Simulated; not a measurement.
# The vacancy V_O in ZnO (P6_3mc) at charge 0, part 2 of 2

One charge state (0) of a vacancy in ZnO (P6_3mc), run in a cell of 128 host atoms with 1 O taken out.

Plane-wave PAW DFT, PBEsol and HSE06 form with 0.375 exact exchange; relaxation and single points of a defect supercell.

So far. Step 3 (Single point on the relaxed structure): Under PBEsol at the first k-point of a 2×2×2 shifted mesh, the highest filled state is spread over 22 of 127 atoms, and the lowest empty one, 1.76 eV above it, is spread over 111 of 127 atoms.

## Step 5: Single point

Level of this step: plane-wave PAW DFT, HSE06 form with 0.375 exact exchange; single point of a supercell; PAW set soft_1.

This run also reports how far each state near the gap is spread.

The input, q0.hyb/input.yaml:

```yaml
crystal:
  checkpoint: "../q0.hrelax.run"
  host: checkpoint
basis:
  ecutwfc: 420
  xc_grid: 2
hamiltonian:
  xc: { preset: hse06, exx: 0.375 }
  pseudopotentials: { kind: paw, paw: { folder: soft_1 } }
kpoints:
  mp_grid: { grid: [1, 1, 1] }
scf:
  occupations: { method: fixed }
  max_iter: 100
output:
  forces: true
  charged_corrections:
    epsilon: [5.34, 5.34, 5.37]
    static_epsilon: [10.32, 10.32, 11.31]
    defect_position: [0.553433, 0.386766, 0.5]
  eigenvalues: true
  eigenstates: { localisation: true }
checkpoint:
  read: "../q0.hrelax.run"
  write: "../q0.hyb.run"
  compress: false
  write_wavefunctions: false
  write_every: 100000
```

Started as:

```bash
dft run input.yaml --threads 32 --pin off --max-ram 84787MiB --backend cuda --events-out ev --progress --plain --runs-dir out --max-vram 78GiB
```

Numbers of over 12 decimals in the logs are rounded to 6 here.

The program printed:

```text
[...]
Warning: at least one further symmetry operation maps every atom of the structure, as the run holds it, onto an atom to within 3.37e-5 (fractional), and is not used: no operation is sought that the atoms, as the run holds them, miss by more than 2.00e-5, [...]
[...]
GPU FFT provider: cuFFT
GPU libraries: cuBLAS 13.8.1, cuFFT 12.4.0, cuSOLVER 12.3.2
[...]
Crystal: 127 atoms, lattice volume = 1528.459 Å³
Basis set: ecut = 420 eV, 29931 PW (Γ), exchange–correlation on 216×216×180 points (8 copies of the dense FFT grid, shifted against one another)
Bands: 700, of which v1, the nominal top of the filled ones, is band 573 counted from 1 (572 counted from 0)
Symmetry: 1 space group operations
[...]
k-points: 1
[...]
GPU buffer pool allocated for 1049760 grid points (all kernels)
[...]
Frozen-core exchange: fock
[...]
SCF iter   2: F=-248181.954922 eV  HF=-248181.954922 eV  |Δ(HF+E_count)|=  2.04e-10  Δρ=6.05e-8  dr2=2.45e-11 sched 1.00e-12)  Hψ=1544
SCF 1 converged in 2 iterations: F = -248181.954922 eV  dr2 = 2.45e-11
  Residual-converged pass: ⟨swp⟩=2.0  Hψ=1220  notcnv=0  max |occ|·‖R‖ = 3.9e-6 eV (tolerance 6.7e-6 eV)  dr2=2.61e-11  dr2_onsite=5.67e-12  max |Δocc| = 0.0e0
[...]
hybrid outer 1: dexx = +1.910e-11 eV, tail = 6.04e-11 eV
[...]
SCF 2 converged in 2 iterations: F = -248181.954922 eV  dr2 = 1.15e-11
[...]
Free energy (F): -248181.954922 eV
[...]
Internal energy: -248181.954922 eV  (E = F + TS)
E sigma→0 (E₀):  -248181.954922 eV
Fermi energy:    6.262725 eV
[...]
--- Forces (eV/Å), atoms counted from 1 ---
  atom   1  Zn    -0.00583773    -0.00367125    -0.00045402
  atom   2  Zn     0.00594595    -0.00381621    -0.00013455
  [... 4 atoms left out ...]
  [... 121 more lines of this table ...]
  max |Σ_I F_I| component: 5.76e-6 eV/Å
--- Band table (eV) ---
[...]
```

Elapsed: 16 s, on 1 × NVIDIA GB200 with 32 threads of Arm Neoverse V2, shared host; peak memory 3.1 GiB.

Under HSE06 form with 0.375 exact exchange at the zone centre alone, the highest filled state is spread over 12 of 127 atoms, and the lowest empty one, 2.60 eV above it, is spread over 122 of 127 atoms.

## Step 6: Single point

The energy is taken again at one point at (¼, ¼, ¼), on the same structure.

The sampling is now one point at (¼, ¼, ¼).

q0.hybq/input.yaml, as its differences from q0.hyb/input.yaml of step 5:

```diff
@@ -10,3 +10,3 @@
 kpoints:
-  mp_grid: { grid: [1, 1, 1] }
+  mp_grid: { grid: [1, 1, 1], shift: [0.25, 0.25, 0.25] }
 scf:
@@ -21,6 +21,5 @@
   eigenvalues: true
-  eigenstates: { localisation: true }
 checkpoint:
   read: "../q0.hrelax.run"
-  write: "../q0.hyb.run"
+  write: "../q0.hybq.run"
   compress: false
```

The program printed:

```text
[...]
Warning: kpoints.mp_grid.shift: disabling space-group detection — at a shift other than 0 and half a step a hybrid functional's run that is held to the crystal's symmetry can end above its lowest state, and by default nothing tells of it, so the full k-mesh [...]
[...]
Crystal: 127 atoms, lattice volume = 1528.459 Å³
Basis set: ecut = 420 eV, 29931 PW (Γ), exchange–correlation on 216×216×180 points (8 copies of the dense FFT grid, shifted against one another)
Bands: 700, of which v1, the nominal top of the filled ones, is band 573 counted from 1 (572 counted from 0)
Symmetry: 1 space group operations
k-points: 1
[...]
SCF iter   7: F=-248190.025959 eV  HF=-248190.025983 eV  |Δ(HF+E_count)|=   1.26e-5  Δρ=8.25e-5  dr2=3.77e-5  Hψ=2008
SCF 1 stopped early in 7 iterations: F = -248190.025959 eV  dr2 = 3.77e-5
[...]
SCF iter   1: F=—  HF=-248182.327651 eV  |Δ(HF+E_count)|=         —  Δρ=3.95e-6  dr2=2.19e-7  Hψ=1794
[...]
SCF iter   2: F=-248182.327651 eV  HF=-248182.327652 eV  |Δ(HF+E_count)|=   4.26e-7  Δρ=2.62e-6  dr2=9.19e-8  Hψ=2867
SCF 4 converged in 2 iterations: F = -248182.327651 eV  dr2 = 9.19e-8
[...]
the search or the solves at the SCF's close seem to have found levels that the self-consistency loop had missed (the run counts 1). By its estimate they hold under 1e-12 electrons; where the run keeps them, the occupations were computed again with them
[...]
Free energy (F): -248182.327651 eV
[...]
Internal energy: -248182.327651 eV  (E = F + TS)
E sigma→0 (E₀):  -248182.327651 eV
Fermi energy:    6.477984 eV
[...]
--- Forces (eV/Å), atoms counted from 1 ---
  atom   1  Zn     0.01035570     0.01747151     0.01111169
  atom   2  Zn    -0.01523799     0.01857582     0.01784884
  [... 4 atoms left out ...]
  [... 121 more lines of this table ...]
  max |Σ_I F_I| component: 2.27e-4 eV/Å
--- Band table (eV) ---
[...]
```

Run time: 37 s. Hardware: 1 × NVIDIA GB200 with 32 threads; peak memory 5.9 GiB; 3 min of CPU time.

Under HSE06 form with 0.375 exact exchange at one point at (¼, ¼, ¼) the largest force component on this structure is 0.16 eV/Å, so it isn't at rest in these settings. Filled and empty levels lie 3.08 eV apart.

## Step 7: What came out

| Property | Result |
| --- | --- |
| charge | 0 |
| total moment | none, the run has no spin polarisation |
| energy gained in the first finished relaxation of this state as set up | 1.92 eV, from the randomly displaced start |
| largest displacement from the ideal sites (HSE06 form with 0.375 exact exchange) | 0.14 Å, counted against the far atoms |
| atoms nearest to the centre (HSE06 form with 0.375 exact exchange) | Zn 1.85, Zn 1.85, Zn 1.86, Zn 1.86, O 3.17, O 3.18, O 3.18, O 3.18, O 3.18, O 3.18, O 3.21, O 3.21, O 3.21, O 3.21 Å |
| highest filled state at the first k-point (PBEsol, 2×2×2 shifted mesh) | spread over 22 of 127 atoms |
| lowest empty state at the first k-point (PBEsol, 2×2×2 shifted mesh) | 1.76 eV above it, spread over 111 of 127 atoms |
| highest filled state at the first k-point (HSE06 form with 0.375 exact exchange, zone centre alone) | spread over 12 of 127 atoms |
| lowest empty state at the first k-point (HSE06 form with 0.375 exact exchange, zone centre alone) | 2.60 eV above it, spread over 122 of 127 atoms |

In words: At charge 0 the cell relaxes by 1.92 eV from its start (a figure that depends in part on that start) in its first finished relaxation; after the last one (HSE06 form with 0.375 exact exchange) atoms stand up to 0.14 Å from the ideal sites; at the first k-point (PBEsol, 2×2×2 shifted mesh) the highest filled state is spread over 22 of 127 atoms and the lowest empty one lies 1.76 eV above it. place-levels (HSE06 form with 0.375 exact exchange) holds charge 0 at 0 μB, and puts (+1/0) at 2.22 eV (no change of the lowest state) above the valence top, with a gap of 3.40 eV. The energy fell by 1.919 eV from the randomly displaced start; against the sites as typed, Zn20 ends farthest off, by 0.24 Å, once the mean shift is taken out. Under HSE06 form with 0.375 exact exchange, from the first step to the last the energy fell by 0.084 eV, and the largest move was 0.10 Å (Zn20). Keep in mind (HSE06 form with 0.375 exact exchange results): sampling at the zone centre alone can move energies of charged and open-shell states by tenths of an eV or more in cells of this size.

[Logs are printed without paths, hosts, clocks, repeated set-up lines and the standing remarks that a program may print on its own settings, such as how far it seeks lower states.]

[Hosts, paths, dates, database ids (printed as entryN), source tags and the programs' standing remarks are cut or masked in the printed files.]

[A defect's name tells the site on which it was built; relaxed atoms can leave that site.]

[For some hosts the program warned that the k-mesh of the response run may be too coarse for force constants and the static dielectric constant; such warnings are not shown here.]
